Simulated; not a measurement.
**Be_K in KBr (Fm-3m), charge +1**

How does the lattice of KBr (Fm-3m) respond to Be_K at charge +1, and which states lie at the filling edge? The model is a cell of 64 host atoms with 1 K taken out and 1 Be put in.

Calculated with an electronic-structure code; plane-wave PAW DFT, PBE; relaxation and single points of a defect supercell at fixed charge in a uniform background.

### Step 1. The starting structure

The cell holds 64 atoms: 31 K, 32 Br and 1 Be. Its edges and angles: a = 13.402 Å, b = 13.402 Å, c = 13.402 Å, α = 90.0°, β = 90.0°, γ = 90.0°. It derives from KBr (space group Fm-3m). Nearest the centre at fractional (0.500, 0.500, 0.500): Be57 at 0.00 Å, Br63 at 3.35 Å, Br62 at 3.35 Å, Br61 at 3.35 Å, Br31 at 3.35 Å, Br46 at 3.35 Å, Br53 at 3.35 Å, K28 at 4.74 Å. The cell carries charge +1.

Coordinates:

```xyz
64
Lattice="13.4017 0.0000 0.0000 0.0000 13.4017 0.0000 0.0000 0.0000 13.4017" Properties=species:S:1:pos:R:3 pbc="T T T"
K     0.0000    0.0000    0.0000
K     0.0000    3.3504    3.3504
K     3.3504    0.0000    3.3504
K     3.3504    3.3504    0.0000
Br    0.0000    0.0000    3.3504
Br    0.0000    3.3504    0.0000
Br    3.3504    0.0000    0.0000
Br    3.3504    3.3504    3.3504
K     0.0000    0.0000    6.7009
K     0.0000    3.3504   10.0513
K     3.3504    0.0000   10.0513
K     3.3504    3.3504    6.7009
Br    0.0000    0.0000   10.0513
Br    0.0000    3.3504    6.7009
Br    3.3504    0.0000    6.7009
Br    3.3504    3.3504   10.0513
K     0.0000    6.7009    0.0000
K     0.0000   10.0513    3.3504
K     3.3504    6.7009    3.3504
K     3.3504   10.0513    0.0000
Br    0.0000    6.7009    3.3504
Br    0.0000   10.0513    0.0000
Br    3.3504    6.7009    0.0000
Br    3.3504   10.0513    3.3504
K     0.0000    6.7009    6.7009
K     0.0000   10.0513   10.0513
K     3.3504    6.7009   10.0513
K     3.3504   10.0513    6.7009
Br    0.0000    6.7009   10.0513
Br    0.0000   10.0513    6.7009
Br    3.3504    6.7009    6.7009
Br    3.3504   10.0513   10.0513
K     6.7009    0.0000    0.0000
K     6.7009    3.3504    3.3504
K    10.0513    0.0000    3.3504
K    10.0513    3.3504    0.0000
Br    6.7009    0.0000    3.3504
Br    6.7009    3.3504    0.0000
Br   10.0513    0.0000    0.0000
Br   10.0513    3.3504    3.3504
K     6.7009    0.0000    6.7009
K     6.7009    3.3504   10.0513
K    10.0513    0.0000   10.0513
K    10.0513    3.3504    6.7009
Br    6.7009    0.0000   10.0513
Br    6.7009    3.3504    6.7009
Br   10.0513    0.0000    6.7009
Br   10.0513    3.3504   10.0513
K     6.7009    6.7009    0.0000
K     6.7009   10.0513    3.3504
K    10.0513    6.7009    3.3504
K    10.0513   10.0513    0.0000
Br    6.7009    6.7009    3.3504
Br    6.7009   10.0513    0.0000
Br   10.0513    6.7009    0.0000
Br   10.0513   10.0513    3.3504
Be    6.7009    6.7009    6.7009
K     6.7009   10.0513   10.0513
K    10.0513    6.7009   10.0513
K    10.0513   10.0513    6.7009
Br    6.7009    6.7009   10.0513
Br    6.7009   10.0513    6.7009
Br   10.0513    6.7009    6.7009
Br   10.0513   10.0513   10.0513
```

Known beforehand: the electronic dielectric constant, 2.50, and the static one, 5.66, from a response run on this crystal (DFPT, PBE) at that run's own cell.

The cell's shortest repeat is 13.4 Å.

### Step 2. Relaxation, PBE

Each atom starts 0.03 Å or so off its site in a random direction: a symmetric start keeps its symmetry, and would miss off-centre moves and Jahn–Teller distortions. Forces are taken at the zone centre alone. The cell holds 1 electron fewer than the neutral one, with a uniform background that keeps it neutral on the whole.

qp1.relax_smeared/input.yaml

```yaml
crystal:
  lattice:
    - [6.70085131, 0.0, 0.0]
    - [0.0, 6.70085131, 0.0]
    - [0.0, 0.0, 6.70085131]
  atoms:
    - { symbol: K, position: [0.0, 0.0, 0.0] }
    - { symbol: K, position: [0.0, 0.5, 0.5] }
    - { symbol: K, position: [0.5, 0.0, 0.5] }
    - { symbol: K, position: [0.5, 0.5, 0.0] }
    - { symbol: Br, position: [0.0, 0.0, 0.5] }
    - { symbol: Br, position: [0.0, 0.5, 0.0] }
    - { symbol: Br, position: [0.5, 0.0, 0.0] }
    - { symbol: Br, position: [0.5, 0.5, 0.5] }
  supercell: [2, 2, 2]
  defects: [{ substitution: { at: 56, symbol: Be } }]
total_charge: 1
basis:
  ecutwfc: 420
  xc_grid: 2
hamiltonian:
  xc: pbe
  pseudopotentials: { kind: paw, paw: { folder: soft_1 } }
kpoints:
  mp_grid: { grid: [1, 1, 1] }
scf:
  occupations: { method: fermi_dirac, width: 0.01 }
  max_iter: 60
output:
  forces: true
  charged_corrections: { epsilon: 2.5, static_epsilon: 5.66 }
relax:
  f_tol: 0.008
  max_steps: 80
  random_displacement: { amplitude: 0.03, seed: 5 }
checkpoint:
  write: "../qp1.relax_smeared.run"
  compress: false
  write_wavefunctions: true
  write_every: 100000
```

Run with:

```
> dft run input.yaml --threads 4 --pin off --max-ram 7536MiB --backend cpu --events-out ev --progress --plain --runs-dir out
```

Numbers of over 12 decimals in the logs are rounded to 6 here.

Output:

```text
[... repeated set-up lines and file paths are left out, and long positions are rounded to six places ...]
Engine: dft, aarch64-unknown-linux-gnu
Pseudopotentials: kind: paw
Pseudopotential: K, paw, valence charge 9, recommended cutoff 420 eV (normal), soft_1/K.paw
Pseudopotential: Br, paw, valence charge 7, recommended cutoff 420 eV (normal), soft_1/Br.paw
Pseudopotential: Be, paw, valence charge 2, recommended cutoff 420 eV (normal), soft_1/Be.paw
Functional definition: PBE
  parameter kappa = 0.804
  parameter beta = 0.066725
  exchange = pbe_x(kappa = kappa, mu = beta*pi^2/3)
  correlation = pbe_c(beta = beta)
Crystal: 64 atoms, lattice volume = 2407.021 Å³
Basis set: ecut = 420 eV, 47089 PW (Γ), exchange–correlation on 180×180×180 points (8 copies of the dense FFT grid, shifted against one another)
Bands: 316, of which v1, the nominal top of the filled ones, is band 252 counted from 1 (251 counted from 0)
Symmetry: 1 space group operations
k-points: 1
Non-local potential: K, projectors of the file, l = 0: 3, l = 1: 2, l = 2: 2
Non-local potential: Br, projectors of the file, l = 0: 2, l = 1: 2, l = 2: 2
Non-local potential: Be, projectors of the file, l = 0: 2, l = 1: 2, l = 2: 1
PAW form: soft (Blöchl's): semilocal exchange-correlation on the pseudo side does not see the compensation charge
PAW one-centre angular grid: K, 110 points (default); XC on 64 Gauss nodes
PAW one-centre angular grid: Br, 110 points (default); XC on 64 Gauss nodes
PAW one-centre angular grid: Be, 110 points (default); XC on 64 Gauss nodes
Initial density: superposition of atomic densities (chi_scale 0.1, normalization cell), built separately for each of the 2 bonded fragments (scf.initial_density.interfragment_charge_transfer: auto; true builds it for the cell as a whole; [...]
Initial wavefunctions: pseudopotential atomic-orbital guess
Functional: x = pbe(κ = 0.804, μ = 0.219515), c = pbe(β = 0.066725)
SCF iter   1: F=—  HF=-136962.699673 eV  |F-HF|=—  |Δ(HF+E_count)|=         —  Δρ=3.65e-2  dr2=6.59e1  ethr=3.10e-3  ⟨swp⟩=6.0  Hψ=1208  notcnv=0  defer=41
preconditioner: auto → Resta (q_TF=auto, 2.102 Å⁻¹)  ε∞=2.3  [insulator: Δε(μ)=2.633 eV  Ē_g=13.811 eV  σ=0.010 eV  W_gap=1.00  n_scr=388 (ndim 8)  ℏωp=15.9 eV  f_vac=0.000  D(μ)=0.00/eV (n_scr^D=0)  ε∞_Penn≈2.3]
SCF iter   2: F=—  HF=-136938.172454 eV  |F-HF|=—  |Δ(HF+E_count)|=    2.45e1  Δρ=1.19e-2  dr2=8.32e0  ethr=3.10e-3  ⟨swp⟩=4.0  Hψ=629  notcnv=0  defer=59
SCF iter   3: F=—  HF=-136935.037710 eV  |F-HF|=—  |Δ(HF+E_count)|=    3.13e0  Δρ=4.71e-3  dr2=7.59e-1  ethr=1.65e-3  ⟨swp⟩=3.0  Hψ=563  notcnv=0  defer=59
SCF iter   4: F=—  HF=-136935.097576 eV  |F-HF|=—  |Δ(HF+E_count)|=   5.99e-2  Δρ=1.36e-3  dr2=1.04e-1  ethr=1.51e-4  ⟨swp⟩=3.0  Hψ=470  notcnv=0  defer=59
SCF iter   5: F=—  HF=-136935.108018 eV  |F-HF|=—  |Δ(HF+E_count)|=   1.04e-2  Δρ=4.54e-4  dr2=1.44e-2  ethr=2.07e-5  ⟨swp⟩=3.0  Hψ=488  notcnv=0  defer=59
SCF iter   6: F=—  HF=-136935.113454 eV  |F-HF|=—  |Δ(HF+E_count)|=   5.44e-3  Δρ=2.14e-4  dr2=1.93e-3  ethr=2.86e-6  ⟨swp⟩=3.0  Hψ=363  notcnv=0  defer=59
SCF iter   7: F=—  HF=-136935.115994 eV  |F-HF|=—  |Δ(HF+E_count)|=   2.54e-3  Δρ=5.51e-5  dr2=1.12e-4  ethr=3.83e-7  ⟨swp⟩=2.0  Hψ=483  notcnv=0  defer=59
SCF iter   8: F=—  HF=-136935.116687 eV  |F-HF|=—  |Δ(HF+E_count)|=   6.93e-4  Δρ=1.63e-5  dr2=1.05e-5  ethr=2.22e-8  ⟨swp⟩=2.0  Hψ=573  notcnv=0  defer=59
SCF iter   9: F=-136935.116707 eV  HF=-136935.116706 eV  |F-HF|=5.04e-7  |Δ(HF+E_count)|=   1.87e-5  Δρ=4.23e-6  dr2=7.49e-7  ethr=3.17e-10  ⟨swp⟩=4.0  Hψ=1029  notcnv=0
SCF 1 converged in 9 iterations: F = -136935.116707 eV  dr2 = 7.49e-7
  greatest PAW one-centre occupation: 0.987 electrons in one spin orbital (limit 2), on the K atom at site 49 (counted from 0), in its partial waves of l = 0
relax step   1: F+E_penalty+E_count = -136935.11670664 eV  Δ(F+E_penalty+E_count) = +0.000e0 eV  max|allowed force component| = 1.006e0 eV/Å  Δτ_max = 0.0000 Å  (9 SCF iters, dr2 threshold 1.60e-6 eV, accepted)
[... the SCF cycles and remarks between the steps are left out from here to the last step ...]
relax step   2: F+E_penalty+E_count = -136936.27181479 eV  Δ(F+E_penalty+E_count) = -1.155e0 eV  max|allowed force component| = 9.731e-1 eV/Å  Δτ_max = 0.1964 Å  (5 SCF iters, dr2 threshold 6.32e-5 eV, accepted)
relax step   3: F+E_penalty+E_count = -136937.20537025 eV  Δ(F+E_penalty+E_count) = -9.336e-1 eV  max|allowed force component| = 9.472e-1 eV/Å  Δτ_max = 0.1950 Å  (5 SCF iters, dr2 threshold 5.92e-5 eV, accepted)
relax step   4: F+E_penalty+E_count = -136937.93973440 eV  Δ(F+E_penalty+E_count) = -7.344e-1 eV  max|allowed force component| = 8.394e-1 eV/Å  Δτ_max = 0.1950 Å  (5 SCF iters, dr2 threshold 1.00e-4 eV, accepted)
relax step   5: F+E_penalty+E_count = -136938.44726188 eV  Δ(F+E_penalty+E_count) = -5.075e-1 eV  max|allowed force component| = 4.168e-1 eV/Å  Δτ_max = 0.1951 Å  (5 SCF iters, dr2 threshold 1.00e-4 eV, accepted)
relax step   6: F+E_penalty+E_count = -136938.62998666 eV  Δ(F+E_penalty+E_count) = -1.827e-1 eV  max|allowed force component| = 5.852e-1 eV/Å  Δτ_max = 0.1945 Å  (5 SCF iters, dr2 threshold 4.28e-5 eV, accepted)
relax step   7: F+E_penalty+E_count = -136938.88232504 eV  Δ(F+E_penalty+E_count) = -2.523e-1 eV  max|allowed force component| = 6.076e-1 eV/Å  Δτ_max = 0.2000 Å  (5 SCF iters, dr2 threshold 8.44e-5 eV, accepted)
relax step   8: F+E_penalty+E_count = -136939.18578199 eV  Δ(F+E_penalty+E_count) = -3.035e-1 eV  max|allowed force component| = 3.606e-1 eV/Å  Δτ_max = 0.1965 Å  (5 SCF iters, dr2 threshold 1.00e-4 eV, accepted)
relax step   9: F+E_penalty+E_count = -136939.35840047 eV  Δ(F+E_penalty+E_count) = -1.726e-1 eV  max|allowed force component| = 3.245e-1 eV/Å  Δτ_max = 0.1939 Å  (5 SCF iters, dr2 threshold 4.58e-5 eV, accepted)
relax step  10: F+E_penalty+E_count = -136939.50268335 eV  Δ(F+E_penalty+E_count) = -1.443e-1 eV  max|allowed force component| = 1.230e-1 eV/Å  Δτ_max = 0.2000 Å  (5 SCF iters, dr2 threshold 3.71e-5 eV, accepted)
relax step  11: F+E_penalty+E_count = -136939.55613383 eV  Δ(F+E_penalty+E_count) = -5.345e-2 eV  max|allowed force component| = 3.301e-2 eV/Å  Δτ_max = 0.2000 Å  (6 SCF iters, dr2 threshold 2.18e-6 eV, accepted)
relax step  12: F+E_penalty+E_count = -136939.53707276 eV  Δ(F+E_penalty+E_count) = +1.906e-2 eV  max|allowed force component| = 1.013e-1 eV/Å  Δτ_max = 0.0958 Å  (7 SCF iters, rejected (line search))
relax step  13: F+E_penalty+E_count = -136939.55944965 eV  Δ(F+E_penalty+E_count) = -3.316e-3 eV  max|allowed force component| = 5.777e-3 eV/Å  Δτ_max = 0.0360 Å  (6 SCF iters, dr2 threshold 7.84e-8 eV, accepted)
relax step  14: F+E_penalty+E_count = -136939.55944965 eV  Δ(F+E_penalty+E_count) = -2.270e-9 eV  max|allowed force component| = 5.786e-3 eV/Å  Δτ_max = 0.0000 Å  (4 SCF iters, accepted)
SCF iter   1: F=—  HF=-136939.560289 eV  |F-HF|=—  |Δ(HF+E_count)|=         —  Δρ=2.64e-4  dr2=2.28e-3  ethr=3.86e-6  ⟨swp⟩=5.0  Hψ=855  notcnv=0  defer=57
SCF iter   2: F=—  HF=-136939.559526 eV  |F-HF|=—  |Δ(HF+E_count)|=   7.63e-4  Δρ=8.77e-5  dr2=2.11e-4  ethr=4.53e-7  ⟨swp⟩=2.0  Hψ=467  notcnv=0  defer=57
SCF iter   3: F=—  HF=-136939.559501 eV  |F-HF|=—  |Δ(HF+E_count)|=   2.48e-5  Δρ=2.78e-5  dr2=1.30e-5  ethr=4.18e-8  ⟨swp⟩=2.0  Hψ=450  notcnv=0  defer=57
SCF iter   4: F=—  HF=-136939.559645 eV  |F-HF|=—  |Δ(HF+E_count)|=   1.44e-4  Δρ=6.08e-6  dr2=7.24e-7  ethr=2.58e-9  ⟨swp⟩=2.0  Hψ=514  notcnv=0  defer=57
SCF iter   5: F=—  HF=-136939.559647 eV  |F-HF|=—  |Δ(HF+E_count)|=   1.88e-6  Δρ=1.42e-6  dr2=6.99e-8  ethr=1.27e-11  ⟨swp⟩=4.0  Hψ=1045  notcnv=0
SCF iter   6: F=-136939.559647 eV  HF=-136939.559647 eV  |F-HF|=3.14e-9  |Δ(HF+E_count)|=   2.94e-8  Δρ=4.86e-7  dr2=6.79e-9  ethr=1.27e-11  ⟨swp⟩=4.0  Hψ=910  notcnv=0
SCF 15 converged in 6 iterations: F = -136939.559647 eV  dr2 = 6.79e-9
relax step  15: F+E_penalty+E_count = -136939.55964695 eV  Δ(F+E_penalty+E_count) = -1.973e-4 eV  max|allowed force component| = 2.380e-3 eV/Å  Δτ_max = 0.0093 Å  (6 SCF iters, accepted)
NSCF: frozen V_eff on 1 k-points
the band table was solved once a step of the walk had ended and its energy, with any forces and stress, was formed, with the checks that follow a solve (1362 applications of the Hamiltonian). They found nothing against the state; [...]
SCF converged after 6 iterations
Free energy (F): -136939.559647 eV
Harris-Foulkes:  -136939.559647 eV  (|F-HF|=3.14e-9)
Internal energy: -136939.559647 eV  (E = F + TS)
E sigma→0 (E₀):  -136939.559647 eV
Fermi energy:    2.930387 eV
--- Per-component energies (eV) ---
  E_band       = -4360.989020
  E_kinetic    = 12138.518427
  E_local      = -26574.215138  (includes V_loc(G=0)·N_el)
  E_nonlocal   = 2036.124059
  E_hartree    = 8879.850424
  E_xc         = -10534.969009
  E_vxc        = -8649.644868  (∫ρ·V_xc dr)
  E_paw        = -98336.193691  (= ΣΔE_a)
  E_vpaw       = -1071.472268  (= ΣTr[D̂ρ^β])
  E_aug_tail   = -0.000185  (compensation charges beyond the density's cutoff)
  E_ewald      = -24548.674534
  E_smearing   = -0.000000  (= −TS)
  E_closure    = 0.000000  (closes the sum)
  E_deformation_potential = 8.861540  (in the stress; not in F)
  Σ components = -136939.559647   (vs F -136939.559647, Δ=0.00e0)
--- Forces (eV/Å), atoms counted from 1 ---
  atom   1  K     -0.00027781    -0.00000622     0.00024293
  atom   2  K      0.00028771    -0.00053309    -0.00009668
  [... 9 atoms left out ...]
  atom  12  K      0.00073343     0.00021826    -0.00019016
  [... 18 atoms left out ...]
  atom  31  Br    -0.00020627     0.00017044    -0.00064641
  [... 2 atoms left out ...]
  atom  34  K     -0.00022983    -0.00036306    -0.00047672
  [... 7 atoms left out ...]
  atom  42  K      0.00021031     0.00023147    -0.00072889
  [... 3 atoms left out ...]
  atom  46  Br    -0.00217821    -0.00091026     0.00234194
  [... 6 atoms left out ...]
  atom  53  Br     0.00058544     0.00004739    -0.00050357
  [... 3 atoms left out ...]
  atom  57  Be     0.00173630    -0.00030835    -0.00148503
  [... 3 atoms left out ...]
  atom  61  Br     0.00059133     0.00018707    -0.00028067
  atom  62  Br    -0.00219038     0.00070442     0.00238005
  atom  63  Br     0.00051563     0.00002955    -0.00060624
  [... 1 atom left out ...]
  max |Σ_I F_I| component: 1.74e-5 eV/Å
--- Charged-cell corrections in eV (Makov–Payne, q = +1.000 e, ε = 5.660) ---
  F (periodic)     = -136939.559647  (uncorrected; the corrections below are reported, never added to it)
  E_corr1          = +0.269309  (monopole, q²α_M/2εL)
  F Makov-Payne    = -136939.290338  (F + E_corr1; no measured alignment; for a localised charge, not one spread in a band: unchecked)
  no potential alignment in this run, which stands beside a crystal: run the host's input off dft write-host-input, and read the two finished runs by dft place-levels (neither reads a slab, a wire or a sheet, whose cell leaves a vacuum)
--- Band table (eV) ---
  k-point 0: bands = ["-27.7504", "-27.3364", "-27.3364", "-27.3356", [... 308 left out ...] "8.3074", "8.4630", "8.4856", "8.5592"]
--- Relaxed structure (15 steps of the walk, 14 accepted, 0 SCFs on fresh bases) ---
  F+E_penalty+E_count = -136939.55964695 eV   max|allowed force component| = 2.380e-3 eV/Å
  atoms:
    - { symbol: K, position: [-0.000449, 1.8509743051773745e-5, 0.000304] }
    - { symbol: K, position: [0.001603, 0.250774, 0.249679] }
    [... 9 atoms left out ...]
    - { symbol: K, position: [0.251556, 0.248913, 0.502337] }
    [... 18 atoms left out ...]
    - { symbol: Br, position: [0.277785, 0.500035, 0.523082] }
    [... 2 atoms left out ...]
    - { symbol: K, position: [0.502097, 0.259470, 0.240432] }
    [... 7 atoms left out ...]
    - { symbol: K, position: [0.497518, 0.248913, 0.748297] }
    [... 3 atoms left out ...]
    - { symbol: Br, position: [0.497586, 0.353685, 0.502260] }
    [... 6 atoms left out ...]
    - { symbol: Br, position: [0.502243, 0.500015, 0.227193] }
    [... 3 atoms left out ...]
    - { symbol: Be, position: [0.443261, 0.500056, 0.556591] }
    [... 3 atoms left out ...]
    - { symbol: Br, position: [0.476780, 0.500035, 0.722073] }
    - { symbol: Br, position: [0.497563, 0.646463, 0.502283] }
    - { symbol: Br, position: [0.772664, 0.500018, 0.497614] }
    [... 1 atom left out ...]
```

The job ended after 2.7 min (4 threads of Arm Neoverse V2, shared host; peak memory 2.4 GiB).

The steps of the relaxation:

```
step  energy less that of the first step (eV)  largest force component (eV/Å)
   1                                   0.0000                          1.0057
   2                                  -1.1551                          0.9731
   3                                  -2.0887                          0.9472
   4                                  -2.8230                          0.8394
   5                                  -3.3306                          0.4168
   6                                  -3.5133                          0.5852
   7                                  -3.7656                          0.6076
   8                                  -4.0691                          0.3606
   9                                  -4.2417                          0.3245
  10                                  -4.3860                          0.1230
  11                                  -4.4394                          0.0330
  12                                  -4.4204                          0.1013
  13                                  -4.4427                          0.0058
  14                                  -4.4427                          0.0058
  15                                  -4.4429                          0.0024
```

Relaxation step 12 was tried and not accepted.

The atoms that moved most (Å, from the sites as typed, ahead of the random displacement, the mean shift of all atoms taken out):

```
atom      dx      dy      dz  length
Br46  -0.033   1.389   0.033   1.390
Br62  -0.034  -1.388   0.034   1.389
Be57  -0.761   0.001   0.761   1.077
Br31   0.371   0.000   0.312   0.485
Br61  -0.312   0.000  -0.371   0.485
Br63   0.303   0.000  -0.029   0.304
Br53   0.029   0.000  -0.303   0.304
 K27  -0.214   0.000   0.214   0.302
```

The largest force component ends at 0.0024 eV/Å, within the tolerance of 0.008 eV/Å. The energy fell by 4.44 eV, counted from the randomly displaced start.

Neighbours of Be57 at the end:

```
atom  distance (Å)
Br46         2.215
Br62         2.216
Br31         2.263
Br61         2.263
 K27         3.963
 K28         4.296
 K58         4.296
 K12         4.296
 K42         4.296
```

(Part 1 of 2 ends here.)

[Logs are printed without paths, hosts, clocks, repeated set-up lines and the standing remarks that a program may print on its own settings, such as how far it seeks lower states.]

[Hosts, paths, dates, database ids (printed as entryN), source tags and the programs' standing remarks are cut or masked in the printed files.]

[A defect's name tells the site on which it was built; relaxed atoms can leave that site.]

[For some hosts the program warned that the k-mesh of the response run may be too coarse for force constants and the static dielectric constant; such warnings are not shown here.]
